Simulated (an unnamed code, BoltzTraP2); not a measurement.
# Carriers in MnBr2, part 2 of 4

Aim: where do the bands of MnBr2 have their extrema, how heavy are electrons and holes, and what Seebeck coefficient follows?

unnamed code; DFT PBEsol, scalar-relativistic, plane waves, PAW.

So far, gap on the ground-state mesh (eV): step 2 (a first look on a coarse mesh) 1.35.

The database entry behind the starting cell has ideal inner coordinates that were not refined, so it need not match the best structure at ambient conditions.

### Step 3. The cell as tabulated

The cell keeps its given size, so that the results do not carry the functional's error in volume. The ions relax in it.

input.yaml reads:

```yaml
crystal:
  lattice:
    - [3.82, 0.0, 0.0]
    - [-1.91, 3.308217, 0.0]
    - [0.0, 0.0, 6.19]
  atoms:
    - { symbol: Mn, position: [0.0, 0.0, 0.0], spin: 4.86 }
    - { symbol: Br, position: [0.333333, 0.666667, 0.25], spin: 0.12 }
    - { symbol: Br, position: [0.666667, 0.333333, 0.75], spin: 0.12 }
kpoints:
  mp_grid: { grid: [9, 9, 6] }
hamiltonian:
  xc: pbesol
scf:
  occupations: { method: gaussian, width: 0.02 }
output:
  forces: true
  stress: true
  eigenvalues: true
  populations: true
  write_density: true
  write_potential: true
  elf: true
  volumetric_format: npy
magnetization:
  spin_polarized: true
relax:
  adjacent_minimum: "off"
  f_tol: 0.001
  max_steps: 60
```

Run with:

```bash
> dft run input.yaml --threads 2 --pin off --max-ram 5120MiB --backend cpu --events-out ev --progress --plain --runs-dir out
```

Numbers of over 12 decimals in the logs are rounded to 6 here.

What it wrote:

```text
[...]
Warning: output.stress: scf.convergence.dr2_threshold = 1e-9 eV (the default of a walk held to its f_tol) is looser than the 3e-10 eV advised for a printed stress (1e-10 eV for each atom of the cell: 3). What an SCF threshold leaves in a stress goes as its square root, and in the free energy as the threshold itself, and one threshold admits the most on a small cell: [figures from the program's tests cut] Every solve  [...]
[...]
Crystal: 3 atoms, lattice volume = 78.225 Å³
Basis set: ecut = 420 eV, 1521 PW (Γ), exchange–correlation on 54×54×90 points (8 copies of the dense FFT grid, shifted against one another)
Bands: 22, of which v1, the nominal top of the filled ones, is band 15 counted from 1 (14 counted from 0)
Symmetry: 12 space group operations
[...]
k-points: 62 of 486
[...]
Starting moments: Σ|m| = 5.1 μB on 3 of 3 sites
[...]
SCF iter   1: F=—  HF=-9346.512601 eV  |F-HF|=—  |Δ(HF+E_count)|=         —  Δρ=6.87e-2 (↑6.29e-2 ↓6.87e-2)  dr2=1.95e1  dr2_m=6.86e-2  M=4.931 μB ∫|m|=4.933 μB  β_m=0.30  ethr=3.10e-3  ⟨swp⟩=6.6  Hψ=13371  notcnv=0
[...]
SCF iter  11: F=-9343.750896 eV  HF=-9343.750896 eV  |F-HF|=5.42e-8  |Δ(HF+E_count)|=   1.47e-6  Δρ=2.26e-6 (↑2.26e-6 ↓1.96e-6)  dr2=2.71e-8  dr2_m=2.05e-10  M=5.000 μB ∫|m|=5.001 μB  ethr=3.45e-10  ⟨swp⟩=14.7  Hψ=23091  notcnv=0
SCF 1 converged in 11 iterations: F = -9343.750896 eV  dr2 = 2.71e-8
[...]
relax step   1: F+E_penalty+E_count = -9343.75089595 eV  Δ(F+E_penalty+E_count) = +0.000e0 eV  max|allowed force component| = 3.994e-1 eV/Å  Δτ_max = 0.0000 Å  (11 SCF iters, dr2 threshold 1.00e-7 eV, accepted)
[...]
Starting moments: Σ|m| = 5.1 μB on 3 of 3 sites; this step starts from the density that it was given
[...]
iter 1 solved again at ethr=7.36e-5 eV; its pass at ethr=3.10e-3 eV (dr2=2.13e-2 eV) is discarded
[...]
SCF iter   6: F=-9343.744094 eV  HF=-9343.744093 eV  |F-HF|=8.24e-7  |Δ(HF+E_count)|=   7.11e-6  Δρ=1.74e-5 (↑1.74e-5 ↓1.55e-5)  dr2=1.03e-6  dr2_m=4.34e-9  M=5.000 μB ∫|m|=5.001 μB  ethr=3.44e-8  ⟨swp⟩=16.2  Hψ=22932  notcnv=0
SCF 2 converged in 6 iterations: F = -9343.744094 eV  dr2 = 1.03e-6
  Residual-converged pass: ⟨swp⟩=1.0  Hψ=3227  notcnv=0  max |occ|·‖R‖ = 7.1e-9 eV (tolerance 1.0e-8 eV)  dr2=1.03e-6  dr2_m=4.34e-9  dr2_onsite=3.67e-8  max |Δocc| = 0.0e0
relax step   2: F+E_penalty+E_count = -9343.74409370 eV  Δ(F+E_penalty+E_count) = +6.802e-3 eV  max|allowed force component| = 4.730e-1 eV/Å  Δτ_max = 0.1344 Å  (6 SCF iters, dr2 threshold 9.97e-6 eV, rejected (line search))
SCF iter   1: F=—  HF=-9343.773245 eV  |F-HF|=—  |Δ(HF+E_count)|=         —  Δρ=1.38e-3 (↑1.38e-3 ↓1.24e-3)  dr2=6.85e-3  dr2_m=3.02e-4  M=5.000 μB ∫|m|=5.001 μB  β_m=0.65  ethr=1.82e-4  ⟨swp⟩=5.6  Hψ=9191  notcnv=0  defer=241
[...]
SCF iter   8: F=-9343.776806 eV  HF=-9343.776806 eV  |F-HF|=6.17e-10  |Δ(HF+E_count)|=   2.08e-8  Δρ=3.34e-7 (↑3.34e-7 ↓3.09e-7)  dr2=3.82e-10  dr2_m=1.12e-11  M=5.000 μB ∫|m|=5.001 μB  ethr=5.41e-11  ⟨swp⟩=12.8  Hψ=18598  notcnv=0
SCF 3 converged in 8 iterations: F = -9343.776806 eV  dr2 = 3.82e-10
relax step   3: F+E_penalty+E_count = -9343.77680565 eV  Δ(F+E_penalty+E_count) = -2.591e-2 eV  max|allowed force component| = 8.725e-3 eV/Å  Δτ_max = 0.0655 Å  (8 SCF iters, accepted)
SCF iter   1: F=—  HF=-9343.776812 eV  |F-HF|=—  |Δ(HF+E_count)|=         —  Δρ=2.64e-5 (↑2.64e-5 ↓2.45e-5)  dr2=2.53e-6  dr2_m=1.06e-7  M=5.000 μB ∫|m|=5.001 μB  β_m=0.65  ethr=9.11e-8  ⟨swp⟩=2.4  Hψ=6765  notcnv=0  defer=132
[...]
SCF iter   6: F=-9343.776817 eV  HF=-9343.776817 eV  |F-HF|=7.75e-10  |Δ(HF+E_count)|=   2.41e-9  Δρ=6.92e-7 (↑3.78e-7 ↓6.92e-7)  dr2=9.63e-10  dr2_m=3.21e-11  M=5.000 μB ∫|m|=5.001 μB  ethr=5.53e-12  ⟨swp⟩=9.4  Hψ=16372  notcnv=0
SCF 4 converged in 6 iterations: F = -9343.776817 eV  dr2 = 9.63e-10
relax step   4: F+E_penalty+E_count = -9343.77681743 eV  Δ(F+E_penalty+E_count) = -1.178e-5 eV  max|allowed force component| = 1.034e-5 eV/Å  Δτ_max = 0.0014 Å  (6 SCF iters, accepted)
SCF converged after 6 iterations
Magnetization: 5.0000 μB (17.0000 up, 12.0000 down)
Absolute magnetization: 5.0001 μB (∫|ρ↑−ρ↓|, with the PAW one-centre terms)
[...]
Per-site moments (μB) at R_I (Å): [(4.381517, 1.096387), (0.113917, 1.096387), (0.113917, 1.096387)]
Free energy (F): -9343.776817 eV
[...]
Internal energy: -9343.776817 eV  (E = F + TS)
E sigma→0 (E₀):  -9343.776817 eV
Fermi energy:    5.924215 eV
[...]
--- Forces (eV/Å), atoms counted from 1 ---
  atom   1  Mn     0.00000000     0.00000000     0.00000000
  atom   2  Br     0.00000000     0.00000000    -0.00001034
  atom   3  Br    -0.00000000    -0.00000000     0.00001034
  max |Σ_I F_I| component: 0.00e0 eV/Å
--- Stress (GPa, compression-positive) ---
       -0.145020       0.000000       0.000000
        0.000000      -0.145020       0.000000
        0.000000       0.000000       0.568076
  P = ⅓ Tr σ = 0.0927 GPa (0.927 kbar)
--- Band table (eV; the first three rows and the last of 124) ---
  k-point 0 ↑: bands = [... 11 lower, 3.2123, 3.6039, 3.6039, 3.8204, 5.1744, 5.1744, 7.9812, 9.5779, ... 3 higher]
  k-point 1 ↑: bands = [... 11 lower, 3.1477, 3.5717, 3.5788, 3.5788, 5.2016, 5.2016, 8.3196, 9.6139, ... 3 higher]
  k-point 2 ↑: bands = [... 11 lower, 2.8819, 3.3613, 3.5302, 3.5302, 5.2544, 5.2544, 8.9996, 9.6677, ... 3 higher]
  k-point 61 ↓: bands = [... 11 lower, 2.9473, 7.1652, 7.3244, 7.3244, 8.1274, 8.1274, 11.7190, 11.9489, ... 3 higher]
--- Relaxed structure (4 steps of the walk, 3 accepted, 0 SCFs on fresh bases) ---
  F+E_penalty+E_count = -9343.77681743 eV   max|allowed force component| = 1.034e-5 eV/Å
  atoms:
    - { symbol: Mn, position: [0, 0, 0] }
    - { symbol: Br, position: [0.333333, 0.666667, 0.239637] }
    - { symbol: Br, position: [0.666667, 0.333333, 0.760363] }
--- Löwdin populations: 3 sites ---
  site symbol       q [e]    m [muB]
     0     Mn     13.9847     4.6084
     1     Br      7.4236     0.1779
     2     Br      7.4236     0.1779
  spilling = 0.005800 (of n_electrons = 29.000000)
```

The job ended after 8.4 s (2 threads of AMD EPYC 9R45, shared host; peak memory 0.55 GiB; 16 s of CPU time).

Step by step:

```
step  energy less that of the first step (eV)  largest force component (eV/Å)
   1                                   0.0000                          0.3994
   2                                   0.0068                          0.4730
   3                                  -0.0259                          0.0087
   4                                  -0.0259                          0.0000
```

Relaxation step 2 was tried and not accepted.

Forces are held to the 12 operations that the run works with; a distortion that breaks them can't arise in this run.

The atoms that moved most (Å):

```
atom     dx     dy      dz  length
 Br2  0.000  0.000  -0.064   0.064
 Br3  0.000  0.000   0.064   0.064
```

The relaxed structure:

```xyz
3
Lattice="3.8200 0.0000 0.0000 -1.9100 3.3082 0.0000 0.0000 0.0000 6.1900" Properties=species:S:1:pos:R:3 pbc="T T T"
Mn    0.0000    0.0000    0.0000
Br    0.0000    2.2055    1.4834
Br    1.9100    1.1027    4.7066
```

This step gave:

```
free energy                         : -9343.7768 eV
site moments                        : 4.382, 0.1139, 0.1139 μB
pressure                            : 0.09268 GPa
energy per atom                     : -3114.5923 eV
gap by spin                         : 2.701, 2.602 eV
CBM k                               : 0, 0.4444, 0
gap on the ground-state mesh        : 1.289 eV
direct gap on the ground-state mesh : 1.379 eV
```

Spin density in the ac plane at fractional y = 0.000, with atoms of Mn within 0.2 Å of it.

Values in e/Å³, 22 rows by 14 columns, each cell a mean:
```
5.7 3.5 1.1 0.3 0.1 0.0 0.0 0.0 0.0 0.0 0.1 0.4 1.7 4.2
2.1 1.3 0.5 0.2 0.1 0.0 0.0 0.0 0.0 0.0 0.1 0.2 0.7 1.6
0.5 0.4 0.2 0.1 0.0 0.0 0.0 0.0 0.0 0.0 0.0 0.1 0.2 0.4
0.1 0.1 0.1 0.0 0.0 0.0 0.0 0.0 0.0 0.0 0.0 0.0 0.1 0.1
0.0 0.0 0.0 0.0 0.0 0.0 0.0 0.0 0.0 0.0 0.0 0.0 0.0 0.0
0.0 0.0 0.0 0.0 0.0 0.0 0.0 0.0 0.0 0.0 0.0 0.0 0.0 0.0
0.0 0.0 0.0 0.0 0.0 0.0 0.0 0.0 0.0 0.0 0.0 0.0 0.0 0.0
0.0 0.0 0.0 0.0 0.0 0.0 0.0 0.0 0.0 0.0 0.0 0.0 0.0 0.0
0.0 0.0 0.0 0.0 0.0 0.0 0.0 0.0 0.0 0.0 0.0 0.0 0.0 0.0
0.0 0.0 0.0 0.0 0.0 0.0 0.0 0.0 0.0 0.0 0.0 0.0 0.0 0.0
0.0 0.0 0.0 0.0 0.0 0.0 0.0 0.0 0.0 0.0 0.0 0.0 0.0 0.0
0.0 0.0 0.0 0.0 0.0 0.0 0.0 0.0 0.0 0.0 0.0 0.0 0.0 0.0
0.0 0.0 0.0 0.0 0.0 0.0 0.0 0.0 0.0 0.0 0.0 0.0 0.0 0.0
0.0 0.0 0.0 0.0 0.0 0.0 0.0 0.0 0.0 0.0 0.0 0.0 0.0 0.0
0.0 0.0 0.0 0.0 0.0 0.0 0.0 0.0 0.0 0.0 0.0 0.0 0.0 0.0
0.0 0.0 0.0 0.0 0.0 0.0 0.0 0.0 0.0 0.0 0.0 0.0 0.0 0.0
0.0 0.0 0.0 0.0 0.0 0.0 0.0 0.0 0.0 0.0 0.0 0.0 0.0 0.0
0.1 0.1 0.0 0.0 0.0 0.0 0.0 0.0 0.0 0.0 0.0 0.0 0.1 0.1
0.3 0.2 0.1 0.1 0.0 0.0 0.0 0.0 0.0 0.0 0.0 0.1 0.2 0.3
1.3 0.9 0.4 0.1 0.0 0.0 0.0 0.0 0.0 0.0 0.1 0.2 0.5 1.0
4.7 2.9 0.9 0.3 0.1 0.0 0.0 0.0 0.0 0.0 0.1 0.4 1.4 3.5
8.1 4.9 1.4 0.3 0.1 0.0 0.0 0.0 0.0 0.0 0.1 0.5 2.2 5.8
```
Columns run along a (3.8 Å), rows up along c (6.2 Å). Atoms in or near the plane, at fractional coordinates: Mn at (0.00, 0.00).

ELF of down spins in the ac plane at fractional y = 0.000, with atoms of Mn within 0.2 Å of it. It is the smooth field of the valence electrons, not physical close to the nuclei.

Ten even steps from '0' (0.00) to '9' (0.90), each cell a mean:
```
99610122210289
87302444431147
21015777764102
00147888876300
00257888886410
00247888876310
00136788875200
00024677764100
00012344432000
00000111100000
00000000000000
00000000000000
00001333321000
00024567653100
00135788875200
00146888876310
00257888886410
00147888886300
10025777775101
75203555542036
99610222210279
99710111100389
```
Columns run along a (3.8 Å), rows up along c (6.2 Å). Atoms in or near the plane, at fractional coordinates: Mn at (0.00, 0.00).

Valence density in the ac plane at fractional y = 0.000, with atoms of Mn within 0.2 Å of it. It is the smooth field of the valence electrons, not physical close to the nuclei.

Ten steps, logarithmic in the rise over the least value, from '_' (0 e/Å³) to '@' (25 e/Å³), each cell a mean:
```
@@%%++::..__________..--**%%
##**--..........__....::==**
----....................::--
............................
________..............______
________..............______
__________..........________
____________......__________
____________________________
____________________________
____________________________
____________________________
____________________________
____________________________
__________..........________
________............________
________......::......______
..____................____..
::::......................::
**++--................::==++
%%##++::..__________..--**%%
@@%%**--..__________..--##@@
```
Columns run along a (3.8 Å), rows up along c (6.2 Å). Atoms in or near the plane, at fractional coordinates: Mn at (0.00, 0.00).

### Step 4. Band mesh and path

A mesh of 18×18×10 points at fixed density shows where the extrema lie and feeds the interpolation.

input.yaml reads:

```yaml
crystal:
  lattice:
    - [3.8199999755, 0.0, 0.0]
    - [-1.9099999877, 3.3082170212, 0.0]
    - [0.0, 0.0, 6.19]
  atoms:
    - { symbol: Mn, position: [0.0, 0.0, 0.0], spin: 4.82 }
    - { symbol: Br, position: [0.3333333333, 0.6666666667, 0.2396372578], spin: 0.13 }
    - { symbol: Br, position: [0.6666666667, 0.3333333333, 0.7603627422], spin: 0.13 }
kpoints:
  mp_grid: { grid: [9, 9, 6] }
  band_path:
    path:
      - [[0.0, 0.0, 0.0], [0.5, 0.0, 0.0], [0.33333333, 0.33333333, 0.0], [0.0, 0.0, 0.0], [0.0, 0.0, 0.5], [0.5, 0.0, 0.5], [0.33333333, 0.33333333, 0.5], [0.0, 0.0, 0.5]]
      - [[0.5, 0.0, 0.5], [0.5, 0.0, 0.0]]
      - [[0.33333333, 0.33333333, 0.5], [0.33333333, 0.33333333, 0.0]]
    npoints: 8
hamiltonian:
  xc: pbesol
scf:
  occupations: { method: gaussian, width: 0.01 }
  n_extra_bands: 9
output:
  eigenvalues: true
  populations: true
  boltztrap: { nscf_kmesh: [18, 18, 10] }
magnetization:
  spin_polarized: true
checkpoint:
  read: start.run
  write: ck
  compress: false
  write_wavefunctions: false
  write_every: 100000
```

What it wrote:

```text
Warning: checkpoint.read: basis.xc_grid differs: saved 2, current 1 (points along each axis for each point of the dense box; where the key is left out runs that use forces, runs that use the stress, dielectric runs by a finite field, finite-displacement phonons, runs of phonons.displacement_patterns under a GGA or a meta-GGA, phonons by method: dfpt, dielectric runs by the response, runs on support functions, runs on [...]
Warning: checkpoint.read: spin seed differs: saved <digest>, current <digest>; the loaded state replaces the seed-built initial guess (but the starting_ns of a DFT+U solve that opens without the state's occupation matrices), so the run may converge into the producing seed's basin, or, where the symmetry group that follows from this deck's starting moments and starting_ns does not hold the saved magnetisation, lose th [...]
[...]
Crystal: 3 atoms, lattice volume = 78.225 Å³
Basis set: ecut = 420 eV, 1521 PW (Γ)
Bands: 24, of which v1, the nominal top of the filled ones, is band 15 counted from 1 (14 counted from 0)
Symmetry: 12 space group operations
[...]
k-points: 62 of 486
[...]
SCF iter   1: F=—  HF=-9343.776852 eV  |F-HF|=—  |Δ(HF+E_count)|=         —  Δρ=1.27e-6 (↑1.27e-6 ↓4.25e-7)  dr2=1.15e-9  dr2_m=1.76e-10  M=5.000 μB ∫|m|=5.001 μB  β_m=0.30  ethr=1.95e-7  ⟨swp⟩=4.0  Hψ=25354  notcnv=0
eigensolver tolerance schedule: the retry pair's looser diagonalisation over-reported the residual by 49104.66 of it (diagonalisation noise at an unbounded share of the residual, at the tolerance the schedule requests for it); recorded, not acted on — ethr = c·dr2/N_el stays at c = 1.0e-1
[...]
SCF iter   2: F=-9343.776852 eV  HF=-9343.776852 eV  |F-HF|=4.77e-10  |Δ(HF+E_count)|=   1.91e-8  Δρ=4.77e-7 (↑4.77e-7 ↓4.27e-7)  dr2=3.22e-10  dr2_m=1.00e-10  M=5.000 μB ∫|m|=5.001 μB  ethr=3.97e-12  ⟨swp⟩=6.4  Hψ=11888  notcnv=0
SCF 1 converged in 2 iterations: F = -9343.776852 eV  dr2 = 3.22e-10
[...]
NSCF: frozen V_eff on 75 k-points
[...]
SCF converged after 2 iterations
Magnetization: 5.0000 μB (17.0000 up, 12.0000 down)
Absolute magnetization: 5.0001 μB (∫|ρ↑−ρ↓|, with the PAW one-centre terms)
[...]
Per-site moments (μB) at R_I (Å): [(4.381517, 1.096387), (0.113916, 1.096387), (0.113916, 1.096387)]
Free energy (F): -9343.776852 eV
[...]
Internal energy: -9343.776852 eV  (E = F + TS)
E sigma→0 (E₀):  -9343.776852 eV
Fermi energy:    5.924362 eV
[...]
--- Band table (eV; the first three rows and the last of 124) ---
  k-point 0 ↑: bands = [... 11 lower, 3.2123, 3.6039, 3.6039, 3.8204, 5.1744, 5.1744, 7.9812, 9.5779, ... 5 higher]
  k-point 1 ↑: bands = [... 11 lower, 3.1477, 3.5717, 3.5788, 3.5788, 5.2017, 5.2017, 8.3196, 9.6139, ... 5 higher]
  k-point 2 ↑: bands = [... 11 lower, 2.8819, 3.3613, 3.5302, 3.5302, 5.2544, 5.2544, 8.9996, 9.6677, ... 5 higher]
  k-point 61 ↓: bands = [... 11 lower, 2.9473, 7.1652, 7.3245, 7.3245, 8.1274, 8.1274, 11.7190, 11.9489, ... 5 higher]
--- Löwdin populations: 3 sites ---
  site symbol       q [e]    m [muB]
     0     Mn     13.9847     4.6084
     1     Br      7.4236     0.1779
     2     Br      7.4236     0.1779
  spilling = 0.005800 (of n_electrons = 29.000000)
```

Run time: 7.1 s. Hardware: 2 threads; peak memory 0.78 GiB; 14 s of CPU time.

This step gave:

```
free energy : -9343.7769 eV
```

Electronic bands along the path, in eV, zero at the Fermi level of the run; # counts the bands kept:

```
    point  up #8  up #9  up #10  up #11  down #7  down #8  down #9  down #10
        Γ  -2.10  -0.75   -0.75    2.06     0.98     0.98     1.17      2.10
  halfway  -2.40  -1.08   -0.80    3.85     0.83     1.33     1.44      2.01
        M  -2.64  -1.03   -0.73    3.41     0.63     1.47     1.51      2.25
  halfway  -2.48  -1.18   -1.15    3.69     0.98     1.45     1.46      2.04
        K  -2.47  -1.40   -1.40    3.68     1.20     1.45     1.45      1.97
  halfway  -2.16  -1.24   -0.92    4.19     1.07     1.19     1.52      1.85
        Γ  -2.10  -0.75   -0.75    2.06     0.98     0.98     1.17      2.10
  halfway  -2.37  -0.70   -0.70    2.73     0.98     0.98     1.17      2.15
        A  -2.42  -0.64   -0.64    3.50     0.97     0.97     1.17      2.20
  halfway  -2.27  -1.44   -0.90    3.81     0.82     1.34     1.49      1.81
        L  -2.65  -0.93   -0.92    3.10     0.65     1.47     1.52      2.14
  halfway  -2.58  -1.03   -0.86    3.76     0.94     1.46     1.46      2.08
        H  -2.58  -0.93   -0.93    4.53     1.24     1.40     1.40      2.20
  halfway  -2.33  -1.34   -1.05    4.06     1.11     1.12     1.53      1.87
        A  -2.42  -0.64   -0.64    3.50     0.97     0.97     1.17      2.20
jump to L  -2.65  -0.93   -0.92    3.10     0.65     1.47     1.52      2.14
  halfway  -2.64  -0.95   -0.83    3.11     0.64     1.47     1.52      2.21
        M  -2.64  -1.03   -0.73    3.41     0.63     1.47     1.51      2.25
jump to H  -2.58  -0.93   -0.93    4.53     1.24     1.40     1.40      2.20
  halfway  -2.53  -1.17   -1.17    4.07     1.22     1.42     1.42      2.08
        K  -2.47  -1.40   -1.40    3.68     1.20     1.45     1.45      1.97
```

No band crosses the Fermi level on this path.

(Part 2 of 4 ends here.)

[Launcher and loader lines and one remark on files are left out of these logs.]

[Logs are printed without paths, hosts, clocks, repeated set-up lines and the standing remarks that a program may print on its own settings, such as how far it seeks lower states.]

[Hosts, paths, dates, database ids (printed as entryN), source tags and the programs' standing remarks are cut or masked in the printed files.]
